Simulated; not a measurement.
# Collinear magnetic orders of Eu2O3

Wanted: the moments of Eu2O3 and the energy of each order that was tried.

Main program and level: unnamed code; PBEsol with U = 6 eV on Eu f; plane-wave spin-polarised DFT, collinear, default PAW files, self-consistent single point.

Most raw output is cut from this account.

### Step 1. Starting point

It takes space group P-3m1 (No. 164, trigonal). Conventional cell: a = 3.788 Å, b = 3.788 Å, c = 5.821 Å, α = 90.00°, β = 90.00°, γ = 120.00°. Nearest to Eu lie 7 O at 2.27 to 2.60 Å. O has 6 Eu at 2.60 Å nearest. O has 4 Eu at 2.27 to 2.38 Å nearest. Farther neighbours and most contacts between anions are not listed.

Structure file:

```cif
data_structure
_symmetry_space_group_name_H-M 'P-3m1'
_symmetry_Int_Tables_number 164
_cell_length_a 3.7883
_cell_length_b 3.7883
_cell_length_c 5.8208
_cell_angle_alpha 90.000
_cell_angle_beta 90.000
_cell_angle_gamma 120.000
_cell_volume 72.34
loop_
_atom_site_label
_atom_site_type_symbol
_atom_site_symmetry_multiplicity
_atom_site_Wyckoff_symbol
_atom_site_fract_x
_atom_site_fract_y
_atom_site_fract_z
_atom_site_occupancy
Eu1 Eu 2 d 0.66667 0.33333 0.75756 1
O1 O 1 a 0.00000 0.00000 0.00000 1
O2 O 2 d 0.66667 0.33333 0.34890 1
```

### Step 2. Order 1, typed as ferro ++

The first start has every moment pointing the same way.

input.yaml reads:

```yaml
crystal:
  lattice:
    - [3.7882997899, 0.0, 0.0]
    - [-1.8941498949, 3.2807638552, 0.0]
    - [0.0, 0.0, 5.82083711]
  atoms:
    - { symbol: Eu, position: [0.66666667, 0.33333333, 0.75755591], spin: 7.0 }
    - { symbol: Eu, position: [0.33333333, 0.66666667, 0.24244409], spin: 7.0 }
    - { symbol: O, position: [0.0, 0.0, 0.0] }
    - { symbol: O, position: [0.66666667, 0.33333333, 0.34889643] }
    - { symbol: O, position: [0.33333333, 0.66666667, 0.65110357] }
magnetization:
  spin_polarized: true
kpoints:
  mp_grid: { grid: [8, 8, 6] }
hamiltonian:
  xc: pbesol
  hubbard:
    sites: [{ species: Eu, l: f, u_eff: 6.0 }]
    projectors: ortho-atomic
scf:
  occupations: { method: fermi_dirac, width: 0.05 }
  lower_state_search: "off"
checkpoint:
  write: ground.run
  compress: false
  write_wavefunctions: false
  write_every: 100000
```

Command:

```console
dft run input.yaml --threads 4 --pin off --max-ram 8192MiB --backend cpu --events-out ev --progress --plain --runs-dir out
```

Wall time 10 s (4 threads of Arm Neoverse V1, shared host); peak memory 0.55 GiB.

Site moment by atom:

```
atom  site moment (μB)
 Eu1              5.87
 Eu2              5.87
  O3             -0.07
  O4             -0.06
  O5             -0.06
```

The run ends ferromagnetic, with moments up to 5.87 μB.

### Step 3. Run 2 (antiferro +−)

Now an order with opposed moments, at the same cutoff and smearing.

input.yaml, as its differences from that of step 2:

```diff
@@ -7,3 +7,3 @@
     - { symbol: Eu, position: [0.66666667, 0.33333333, 0.75755591], spin: 7.0 }
-    - { symbol: Eu, position: [0.33333333, 0.66666667, 0.24244409], spin: 7.0 }
+    - { symbol: Eu, position: [0.33333333, 0.66666667, 0.24244409], spin: -7.0 }
     - { symbol: O, position: [0.0, 0.0, 0.0] }
```

It took 15 s on 4 threads; peak memory 0.54 GiB.

Site moment by atom:

```
atom  site moment (μB)
 Eu1              5.87
 Eu2             -5.87
  O3              0.00
  O4              0.03
  O5             -0.03
```

The run ends antiferromagnetic, with moments up to 5.87 μB, 0.217 meV an atom above the first run in free energy.

### Step 4. Order 3, typed as antiferro q=(0,1/2,1/2) +−+−

Wavevectors q are in fractions of the reciprocal vectors of the first cell as typed.

This order needs a doubled cell of 10 atoms.

input.yaml, the sections that differ from step 3:

```yaml
crystal:
  lattice:
    - [3.7882997899, 0.0, 0.0]
    - [-3.7882997898, 6.5615277104, 0.0]
    - [-1.8941498949, 3.2807638552, 5.82083711]
  atoms:
    - { symbol: Eu, position: [0.66666667, 0.78788871, 0.75755591], spin: 7.0 }
    - { symbol: Eu, position: [0.66666667, 0.28788871, 0.75755591], spin: -7.0 }
    - { symbol: Eu, position: [0.33333333, 0.21211129, 0.24244409], spin: 7.0 }
    - { symbol: Eu, position: [0.33333333, 0.71211129, 0.24244409], spin: -7.0 }
    - { symbol: O, position: [0.0, 0.0, 0.0] }
    - { symbol: O, position: [0.0, 0.5, 0.0] }
    - { symbol: O, position: [0.66666667, 0.99221845, 0.34889643] }
    - { symbol: O, position: [0.66666667, 0.49221845, 0.34889643] }
    - { symbol: O, position: [0.33333333, 0.00778155, 0.65110357] }
    - { symbol: O, position: [0.33333333, 0.50778155, 0.65110357] }
kpoints:
  mp_grid: { grid: [10, 5, 10] }
# magnetization, hamiltonian, scf, checkpoint: as in step 3
```

The job ended after 89 s (4 threads; peak memory 2.5 GiB).

Site moment by atom:

```
atom  site moment (μB)
 Eu1              5.87
 Eu2             -5.87
 Eu3              5.87
 Eu4             -5.87
  O5              0.02
  O6             -0.02
  O7             -0.02
  O8              0.02
  O9             -0.02
 O10              0.02
```

The run ends antiferromagnetic, with moments up to 5.87 μB, 0.710 meV an atom above the first run in free energy.

### Step 5. Order 4, typed as antiferro q=(0,0,1/2) +−−+

The density is converged from the given moments; the state reached depends on that start.

The cell is doubled to 10 atoms to hold this order.

This run holds the same structure in another cell (b 7.577 → 3.788 Å, c 6.945 → 11.642 Å, α 56.9 → 90.0°, β 105.8 → 90.0°).

input.yaml, the sections that differ from step 4:

```yaml
crystal:
  lattice:
    - [3.7882997899, 0.0, 0.0]
    - [-1.8941498949, 3.2807638552, 0.0]
    - [0.0, 0.0, 11.64167422]
  atoms:
    - { symbol: Eu, position: [0.66666667, 0.33333333, 0.378777955], spin: 7.0 }
    - { symbol: Eu, position: [0.66666667, 0.33333333, 0.878777955], spin: -7.0 }
    - { symbol: Eu, position: [0.33333333, 0.66666667, 0.121222045], spin: -7.0 }
    - { symbol: Eu, position: [0.33333333, 0.66666667, 0.621222045], spin: 7.0 }
    - { symbol: O, position: [0.0, 0.0, 0.0] }
    - { symbol: O, position: [0.0, 0.0, 0.5] }
    - { symbol: O, position: [0.66666667, 0.33333333, 0.174448215] }
    - { symbol: O, position: [0.66666667, 0.33333333, 0.674448215] }
    - { symbol: O, position: [0.33333333, 0.66666667, 0.325551785] }
    - { symbol: O, position: [0.33333333, 0.66666667, 0.825551785] }
kpoints:
  mp_grid: { grid: [8, 8, 3] }
# magnetization, hamiltonian, scf, checkpoint: as in step 4
```

It took 12 s on 4 threads; peak memory 0.89 GiB; 45 s of CPU time.

The run ends antiferromagnetic, with moments up to 5.87 μB, 0.159 meV an atom below the first run in free energy.

### Step 6. Run 5 (antiferro q=(0,1/2,0) +−+−)

A self-consistent run from these starting moments shows which magnetic state they lead to.

This order needs a doubled cell of 10 atoms.

This run holds the same structure in another cell (b 3.788 → 7.577 Å, c 11.642 → 5.821 Å).

input.yaml, the sections that differ from step 5:

```yaml
crystal:
  lattice:
    - [3.7882997899, 0.0, 0.0]
    - [-3.7882997898, 6.5615277104, 0.0]
    - [0.0, 0.0, 5.82083711]
  atoms:
    - { symbol: Eu, position: [0.66666667, 0.166666665, 0.75755591], spin: 7.0 }
    - { symbol: Eu, position: [0.66666667, 0.666666665, 0.75755591], spin: -7.0 }
    - { symbol: Eu, position: [0.33333333, 0.333333335, 0.24244409], spin: 7.0 }
    - { symbol: Eu, position: [0.33333333, 0.833333335, 0.24244409], spin: -7.0 }
    - { symbol: O, position: [0.0, 0.0, 0.0] }
    - { symbol: O, position: [0.0, 0.5, 0.0] }
    - { symbol: O, position: [0.66666667, 0.166666665, 0.34889643] }
    - { symbol: O, position: [0.66666667, 0.666666665, 0.34889643] }
    - { symbol: O, position: [0.33333333, 0.333333335, 0.65110357] }
    - { symbol: O, position: [0.33333333, 0.833333335, 0.65110357] }
kpoints:
  mp_grid: { grid: [8, 4, 6] }
# magnetization, hamiltonian, scf, checkpoint: as in step 5
```

The job ended after 43 s (4 threads; peak memory 1.5 GiB; 2.8 min of CPU time).

The run ends antiferromagnetic, with moments up to 5.87 μB, 0.286 meV an atom above the first run in free energy.

### Step 7. Energies of the orders

Lowest of the starts tried; no proof of the ground state. Ranking, by row:

```
                 typed order        final state  order kept  energy over the lowest (meV an atom)  energy (meV a magnetic atom)  largest moment (μB)  net moment (μB a cell)  atoms
  antiferro q=(0,0,1/2) +--+  antiferromagnetic         yes                                     0                             0                5.871                       0     10
                    ferro ++      ferromagnetic         yes                                 0.159                         0.396                5.871                      12      5
                antiferro +-  antiferromagnetic         yes                                 0.375                         0.938                 5.87                       0      5
  antiferro q=(0,1/2,0) +-+-  antiferromagnetic         yes                                 0.445                         1.112                5.871                       0     10
antiferro q=(0,1/2,1/2) +-+-  antiferromagnetic         yes                                 0.868                         2.171                5.869                       0     10
```

### Step 8. Against a Heisenberg model

Couplings from a run on the lowest state (constrained moments), the nearest shells, then any above a tenth of the largest J:

```
 pair  distance (Å)  mean J (meV)  range within the shell (meV)
Eu–Eu          3.57         0.315                             0
Eu–Eu          3.71       -0.0839                             0
Eu–Eu          3.79         0.136                             0
Eu–Eu          5.21       -0.0907                             0
Eu–Eu          5.30       0.00188                             0
Eu–Eu          5.82       0.00689                             0
Eu–Eu          6.44      -0.00802                             0
Eu–Eu          6.52        8.2e-4                             0
```

With E = −Σ J e·e over ordered pairs, summed pair by pair out to 9.25 Å, the orders cost (meV a magnetic atom):

```
                 typed order  self-consistent  from the couplings
  antiferro q=(0,0,1/2) +--+              0.0                 0.0
                    ferro ++              0.4                 0.4
                antiferro +-              0.9                 1.2
  antiferro q=(0,1/2,0) +-+-              1.1                 1.4
antiferro q=(0,1/2,1/2) +-+-              2.2                 2.6
```

### Step 9. What came out

```json
{
 "lowest state found": "antiferromagnetic (typed antiferro q=(0,0,1/2) +−−+)",
 "largest site moment in that state": "5.87 μB",
 "net moment a cell in that state": "0 μB",
 "next state": "ferromagnetic, 0.396 meV a magnetic atom higher"
}
```

**Reading.** Of the runs that finished, the antiferromagnetic state from the start «antiferro q=(0,0,1/2) +−−+» lies lowest, with moments up to 5.87 μB, 0.40 meV a magnetic atom below the next, a ferromagnetic state. The two lowest states lie so close that the mesh, the functional or spin–orbit coupling could swap them. The moments on Eu change by no more than 1 % between the orders, so they keep their size. The couplings rank the orders as the self-consistent runs do; the largest miss is 0.423 meV, on an order at 2.17 meV.

What this leaves open: The k meshes of the cells are not all equivalent, which blurs small differences. Only 5 distinct collinear end states were compared; further patterns, canted and longer-period orders are not in the ranking. The cell is a computed entry of a database, at its computed volume; whether it is the phase that this substance takes at low temperature was not checked, so the results belong to this structure alone. The program's own search for lower states was off in the run that this rests on. Open f shells have many stationary orbital fillings and no spin–orbit coupling acts here, so the state need not be the lowest and spin-only moments miss the orbital part.

[Logs and program files are shortened in this print: banners, set-up blocks, solver, clock and traceback lines can be left out without a mark of their own.]

[Logs are printed without paths, hosts, clocks, repeated set-up lines and the standing remarks that a program may print on its own settings, such as how far it seeks lower states.]

[Hosts, paths, dates, database ids (printed as entryN), source tags and the programs' standing remarks are cut or masked in the printed files.]

[Where a cell is said to come from a database of computed structures, the database is the Materials Project.]
